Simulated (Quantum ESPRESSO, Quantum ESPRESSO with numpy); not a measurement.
# What limits the mobility in NaF (Villiaumite)

Aim: how strongly do carriers in NaF (Villiaumite) couple to the lattice, and what mobility can be expected?

Calculated with Quantum ESPRESSO 7.5; DFT PBEsol, scalar-relativistic, plane waves, PseudoDojo norm-conserving pseudopotentials.

This is a report of a sequence of runs, with most program output left out.

### Step 1. Starting point

It takes space group Fm-3m (No. 225, cubic). The conventional cell has a = 4.640 Å, b = 4.640 Å, c = 4.640 Å, α = 90.00°, β = 90.00°, γ = 90.00°. Na has 6 F at 2.32 Å nearest. Nearest to F lie 6 Na at 2.32 Å. Farther neighbours and most contacts between anions are not listed.

Coordinates:

```cif
data_structure
_symmetry_space_group_name_H-M 'Fm-3m'
_symmetry_Int_Tables_number 225
_cell_length_a 4.6400
_cell_length_b 4.6400
_cell_length_c 4.6400
_cell_angle_alpha 90.000
_cell_angle_beta 90.000
_cell_angle_gamma 90.000
_cell_volume 99.90
loop_
_atom_site_label
_atom_site_type_symbol
_atom_site_symmetry_multiplicity
_atom_site_Wyckoff_symbol
_atom_site_fract_x
_atom_site_fract_y
_atom_site_fract_z
_atom_site_occupancy
Na1 Na 4 a 0.00000 0.00000 0.00000 1
F1 F 4 b 0.50000 0.00000 0.00000 1
```

### Step 2. Ground state

The self-consistent density of the unstrained cell, on which its band runs build.

Input file scf.in:

```
&CONTROL
  calculation = 'scf'
  prefix      = 'x'
  outdir      = './tmp'
  pseudo_dir  = './pseudo'
  tprnfor     = .true.
  tstress     = .true.
/
&SYSTEM
  ibrav       = 0
  nat         = 2
  ntyp        = 2
  ecutwfc     = 88.0
  occupations = 'fixed'
  nbnd        = 10
/
&ELECTRONS
  conv_thr         = 1.0d-12
  mixing_beta      = 0.7
  electron_maxstep = 100
/
ATOMIC_SPECIES
 Na     22.9898  Na.upf
 F      18.9984  F.upf
CELL_PARAMETERS angstrom
     0.000000000    2.320000000    2.320000000
     2.320000000    0.000000000    2.320000000
     2.320000000    2.320000000    0.000000000
ATOMIC_POSITIONS crystal
 Na     0.000000000   0.000000000   0.000000000
 F      0.500000000   0.500000000   0.500000000
K_POINTS automatic
 8 8 8 0 0 0
```

Launch:

```bash
> OMP_NUM_THREADS=1 mpirun -n 4 pw.x -nk 4 -in scf.in > scf.out
```

It took 4.4 s on 4 MPI ranks of Arm Neoverse V1, shared host; peak memory 0.08 GiB; 17 s of CPU time.

This step gave:

| Item | Value |
| --- | --- |
| free energy | -1913.0832 eV |
| energy per atom | -956.5416 eV |
| volume per atom | 12.49 Å³ |
| pressure | -0.365 GPa |
| gap on the ground-state mesh | 6.180 eV |

At this level the gap is 6.18 eV on the k-mesh of the self-consistent run, which can miss the band edges.

### Step 3. Curvature at the band edges

Central differences along 13 directions give the curvature at each extremum. Two step lengths are used, which the caption names.

Input file bands.in:

```
&CONTROL
  verbosity = 'high'
  calculation = 'bands'
  prefix      = 'x'
  outdir      = './tmp'
  pseudo_dir  = './pseudo'
/
&SYSTEM
  nbnd = 16
  ibrav       = 0
  nat         = 2
  ntyp        = 2
  ecutwfc     = 88.0
  occupations = 'fixed'
/
&ELECTRONS
  diago_full_acc = .true.
  diago_thr_init = 1.0d-9
  conv_thr         = 1.0d-12
  mixing_beta      = 0.7
  electron_maxstep = 100
/
ATOMIC_SPECIES
 Na     22.9898  Na.upf
 F      18.9984  F.upf
CELL_PARAMETERS angstrom
     0.000000000    2.320000000    2.320000000
     2.320000000    0.000000000    2.320000000
     2.320000000    2.320000000    0.000000000
ATOMIC_POSITIONS crystal
 Na     0.000000000   0.000000000   0.000000000
 F      0.500000000   0.500000000   0.500000000
K_POINTS crystal
 106
   0.000000000  0.000000000  0.000000000 1
   0.000000000  0.002953916  0.002953916 1
   0.002953916  0.000000000  0.002953916 1
   0.002953916  0.002953916  0.000000000 1
   0.002088734  0.002088734  0.004177468 1
  -0.002088734  0.002088734  0.000000000 1
   0.002088734  0.004177468  0.002088734 1
  -0.002088734  0.000000000  0.002088734 1
      [... 98 more points cut here ...]
```

Launch:

```bash
> OMP_NUM_THREADS=1 mpirun -n 4 pw.x -nk 4 -in bands.in > bands.out
```

The job ended after 8.8 s (4 MPI ranks; peak memory 0.09 GiB).

Numbers from this step:

```yaml
gap: 6.180 eV
least_direct_gap_at_the_extrema: 6.180 eV
```

Principal masses from central differences at 0.008 and 0.03 1/Å; none where several bands meet, where no mass tensor could be fitted or where the gap at the point is too small for a parabola; 0.04 and 0.08 1/Å away from Γ, extrapolated to zero step, since the plane-wave count jumps with k. Band extrema:

```csv
band,point,k1,k2,k3,valleys in the zone,degeneracy,E - E_VBM (eV),direct gap there (eV),m1 (m_e),m2 (m_e),m3 (m_e),DOS mass of one valley (m_e),conductivity mass (m_e),non-parabolicity (1/eV)
conduction,Γ,0,0,0,1,1,6.18,6.18,0.56,0.56,0.56,0.56,0.56,-
valence,Γ,0,0,0,1,3,0,6.18,-,-,-,-,-,-
```

The refined gap is 6.180 eV, within a few meV of the value on the ground-state mesh. The valence top is threefold here, which spin–orbit coupling would split.

### Step 4. Deformation potentials

Levels of different cells share no zero. Differences between bands need none; single edges are taken against the potential at the nuclei and a deep semicore band.

This step: DFT PBEsol, scalar-relativistic, plane waves, PseudoDojo norm-conserving pseudopotentials (Quantum ESPRESSO with numpy post-processing).

Numbers from this step:

- bulk modulus: 47 GPa
- conduction volume potential: -2.273 eV, from the deepest semicore band
- valence volume potential: 2.925 eV, from the deepest semicore band
- C11: 98 GPa
- C12: 21.4 GPa
- C44: 27.2 GPa
- shear deformation potential b: 0.028 eV (Bir-Pikus, valence band at Γ)
- shear deformation potential d: -1.568 eV (Bir-Pikus, valence band at Γ)
- effective acoustic potentials: 2.27, 3.47 eV, electrons and holes, as the scattering model takes them: the volume part, with a shear part where a uniaxial potential or b and d were obtained; below cubic symmetry the r.m.s. over the strain directions that were run, each counted once
- volume deformation potential of the gap: -5.198 eV, dE_gap/dlnV
- pressure coefficient of the gap: 110.6 meV/GPa

Central differences at +-0.01; hydro per unit volume strain; trig: xy = yz = xz; mean over a degenerate set; potential at the nuclei: smooth potential under a Gaussian of 0.2 Å, mean over atoms; neither reference gives absolute potentials. Deformation, by row:

```csv
strain,band,point,kx (Å⁻¹),ky (Å⁻¹),kz (Å⁻¹),"dE/d(strain), from the electrostatic potential at the nuclei (eV)",the same from the deepest semicore band (eV),lowest branch less the mean (eV),highest branch less the mean (eV)
hydro,conduction,Γ,0,0,0,-3.723,-2.273,-,-
hydro,valence,Γ,0,0,0,1.475,2.925,0,0
zz,conduction,Γ,0,0,0,-3.719,-2.27,-,-
zz,valence,Γ,0,0,0,1.476,2.925,-0.028,0.056
trig,conduction,Γ,0,0,0,-0.011,-0.006,-,-
trig,valence,Γ,0,0,0,0.008,0.013,-5.432,2.716
```

One per cent more volume, by uniform scaling, moves the gap of 6.18 eV by -52 meV.

### Step 5. Zone-centre phonons and dielectric response

The response to fields and displacements at Γ gives ε∞, the Born charges and the optical modes.

This step: DFT PBEsol, scalar-relativistic, plane waves, PseudoDojo norm-conserving pseudopotentials (Quantum ESPRESSO 7.5).

Input file ph.in:

```
phonons
&INPUTPH
  prefix = 'x'
  outdir = './tmp'
  fildyn = 'g.dyn'
  tr2_ph = 1.0d-16
  epsil  = .true.
/
0.000000000 0.000000000 0.000000000
```

scf.in is that of step 2.

Launch:

```bash
> OMP_NUM_THREADS=1 mpirun -n 4 ph.x -nk 4 -in ph.in > ph.out
```

Elapsed: 63 s, on 4 MPI ranks; peak memory 0.41 GiB; 4.2 min of CPU time.

Numbers from this step:

| Property | Result |
| --- | --- |
| Γ frequencies | 31.89, 31.89, 31.89, 237.8, 237.8, 237.8 cm⁻¹ (negative: imaginary), no sum rule, no LO-TO term |
| Γ symmetry | T_1u G_15 G_4- I, T_1u G_15 G_4- I, T_1u G_15 G_4- I, T_1u G_15 G_4- I, T_1u G_15 G_4- I, T_1u G_15 G_4- I |

ε∞:

```
1.89 0.00 0.00
0.00 1.89 0.00
0.00 0.00 1.89
```

Born charge (rows field, columns displacement), before the sum rule (e), principal values of the symmetric part by kind of site:

```csv
atom,atoms with these values,low,middle,high,mean
Na1,1,1.01,1.01,1.01,1.01
F2,1,-1.01,-1.01,-1.01,-1.01
```

In full for Na1:

```
1.01 0.00 0.00
0.00 1.01 0.00
0.00 0.00 1.01
```

Normalised displacements of the dynamical-matrix file; no sum rule. The modes at Γ (shares of kinetic energy by element, %):

```csv
mode,frequency (cm⁻¹),symmetry,Na %,F %
1,31.9,T_1u G_15 G_4- I,52,48
2,31.9,T_1u G_15 G_4- I,52,48
3,31.9,T_1u G_15 G_4- I,52,48
4,237.8,T_1u G_15 G_4- I,48,52
5,237.8,T_1u G_15 G_4- I,48,52
6,237.8,T_1u G_15 G_4- I,48,52
```

Displacements in mode 1 (31.9 cm⁻¹), the largest set to 1:
```
Na1 -0.10  0.49 -0.95
F2  -0.11  0.52 -1.00
```

Displacements in mode 4 (237.8 cm⁻¹), the largest set to 1:
```
Na1  0.03  0.74 -0.87
F2  -0.04 -0.85  1.00
```

The three lowest modes stand at up to 32 cm⁻¹ in size, where pure translations would give zero.

### Step 6. dynmat.x

The dynamical matrix is diagonalised with the sum rule, and the modes' dipoles give the ionic part of the static constant.

Input file dynmat.in:

```
&INPUT
  fildyn = 'g.dyn'
  asr    = 'simple'
  fileig = 'dynmat.eig'
  lperm  = .true.
/
```

Launch:

```bash
> dynmat.x -in dynmat.in > dynmat.out
```

Run time: 0.45 s. Hardware: 1 thread; peak memory 0.41 GiB.

This step gave:

* frequencies: 0, 0, 0, 236.1, 236.1, 236.1 cm⁻¹

Unit eigenvectors of the mass-weighted matrix after the sum rule; no LO-TO term. Modes at Γ, with each element's share of the kinetic energy:

```csv
mode,frequency (cm⁻¹),symmetry,Na %,F %
1,0.0,T_1u G_15 G_4- I,55,45
2,0.0,T_1u G_15 G_4- I,55,45
3,0.0,T_1u G_15 G_4- I,55,45
4,236.1,T_1u G_15 G_4- I,45,55
5,236.1,T_1u G_15 G_4- I,45,55
6,236.1,T_1u G_15 G_4- I,45,55
```

Displacements in mode 5 (236.1 cm⁻¹), the largest set to 1:
```
Na1  0.00  0.00 -0.83
F2   0.00  0.00  1.00
```

Each mode apart, no LO-TO term. Lines of the infrared spectrum (strongest = 100):

```csv
position (cm⁻¹),lines merged,label,"IR intensity, relative"
236,3,T_1u G_15 G_4- I,100
```

ε₀ (ions relaxed, fixed cell):

```
5.39 0.00 0.00
0.00 5.39 0.00
0.00 0.00 5.39
```

The highest mode in this list at Γ, 236.1 cm⁻¹, has its largest share on F (55 % of the kinetic energy). The infrared spectrum is led by the line at 236 cm⁻¹ (T_1u G_15 G_4- I).

### Step 7. Zone-centre modes with the field of longitudinal waves

Input file dynmat.in:

```
&INPUT
  fildyn = 'g.dyn'
  asr    = 'simple'
  fileig = 'dynmat.eig'
  q(1)   = 1.0
  q(2)   = 0.0
  q(3)   = 0.0
/
```

Launch:

```bash
> dynmat.x -in dynmat.in > dynmat.out
```

Run time: 0.45 s. Hardware: 1 thread; peak memory 0.41 GiB.

Numbers from this step:

```yaml
frequencies: 0, 0, 0, 236.1, 236.1, 398.3 cm⁻¹
```

### Step 8. Models fed with these numbers

The masses and dielectric data now enter closed formulas: Feynman's polaron for polar coupling.

This step: DFT PBEsol, scalar-relativistic, plane waves, PseudoDojo norm-conserving pseudopotentials (Quantum ESPRESSO with numpy post-processing).

Isotropic Froehlich model, one effective LO mode; binding, v, w, mass and radius near 0 K, while the mobility takes v and w at 300 K. Polarons, by row:

```csv
carrier,Froehlich alpha,alpha hw (meV),Feynman binding energy (meV),v,w,model mass v²/w² (band masses),radius (Å),Hellwarth mobility at 300 K (cm²/Vs)
electron,4.26,210,226,3.72,2.25,2.73,13.2,5.87
hole,14.2,699,1200,26.7,1.08,609,1.18,0.0889
```

Polar modes alone. The electron mobility, Hellwarth polaron by temperature:

```csv
temperature (K),"electron mobility, Hellwarth polaron (cm²/Vs)"
100,124
150,25.3
200,11.8
300,5.87
400,4.33
500,3.69
700,3.13
```

Polar modes alone. Hole mobility, Hellwarth polaron against temperature:

```csv
temperature (K),"hole mobility, Hellwarth polaron (cm²/Vs)"
100,51
150,3.1
200,0.632
300,0.0889
400,0.0266
500,0.0127
700,0.00666
```

Formulas: α = (e²/4πε₀ħ)(1/ε∞ − 1/ε₀)√(m/2ħω) with the density-of-states mass of one valley; Feynman's variational v and w at temperature (Ōsaka), with Hellwarth's mobility on the conductivity mass; acoustic rate ∝ D² kT g(E)/C; Brooks–Herring impurities; elastic rates added at each energy, and the polar term solved with its in-scattering on Rode's ladder of energies E ± ħω; hydrogenic level 13.6 eV · m/ε₀² on the conductivity mass.

The models took:

| Item | Value |
| --- | --- |
| masses from | DFT PBEsol, scalar-relativistic, plane waves, PseudoDojo norm-conserving pseudopotentials  |
| coupling from | DFT PBEsol, scalar-relativistic, plane waves, PseudoDojo norm-conserving pseudopotentials  |
| ε∞ | 1.894  |
| ε static | 5.39  |
| LO energy | 49.38 meV, effective (Hellwarth-Biaggio B) |
| longitudinal modulus | 89.1 GPa |
| potential reference | deepest semicore band  |
| electron DOS mass | 0.56 m_e, one valley and band |
| electron conductivity mass | 0.56 m_e |
| electron valleys or bands | 1  |
| hole DOS mass | 6.2 m_e, one valley and band |
| hole conductivity mass | 6.75 m_e |
| hole valleys or bands | 3  |

### Step 9. What came out

| Item | Value |
| --- | --- |
| electron polaron | α = 4.26, binding 226 meV, Hellwarth mobility (polar modes) 5.87 cm²/Vs at 300 K |
| hole polaron | α = 14.2, binding 1200 meV, Hellwarth mobility (polar modes) 0.0889 cm²/Vs at 300 K |

In words: The electron couples with intermediate strength. The hole couples strongly (α over 6): the continuum model fails near the lattice spacing, and a small polaron is likely. No relaxation-time mobility is given for the electron: its polar coupling is too strong for a scattering picture. No relaxation-time mobility is given for the hole: its polar coupling is too strong for a scattering picture. The continuum model cannot tell whether a carrier traps itself on a few atoms, as holes do in many halides and oxides. The polaron radius of the hole lies under the size of the cell, where the continuum picture fails. These are closed-form models on parabolic, isotropic bands, good for trends. They leave out intervalley, optical deformation and piezoelectric scattering, so where polar coupling is weak the mobilities can be several times too high, for holes up to ten times. Semilocal functionals usually give gaps that are too small, and light masses that are too light along with them. Without spin–orbit coupling the valence top is threefold; the coupling would split off one band and change the heavy-hole masses.

[Launcher and loader lines and one remark on files are left out of these logs.]

[Logs are printed without paths, hosts, clocks, repeated set-up lines and the standing remarks that a program may print on its own settings, such as how far it seeks lower states.]

[Hosts, paths, dates, database ids (printed as entryN), source tags and the programs' standing remarks are cut or masked in the printed files.]
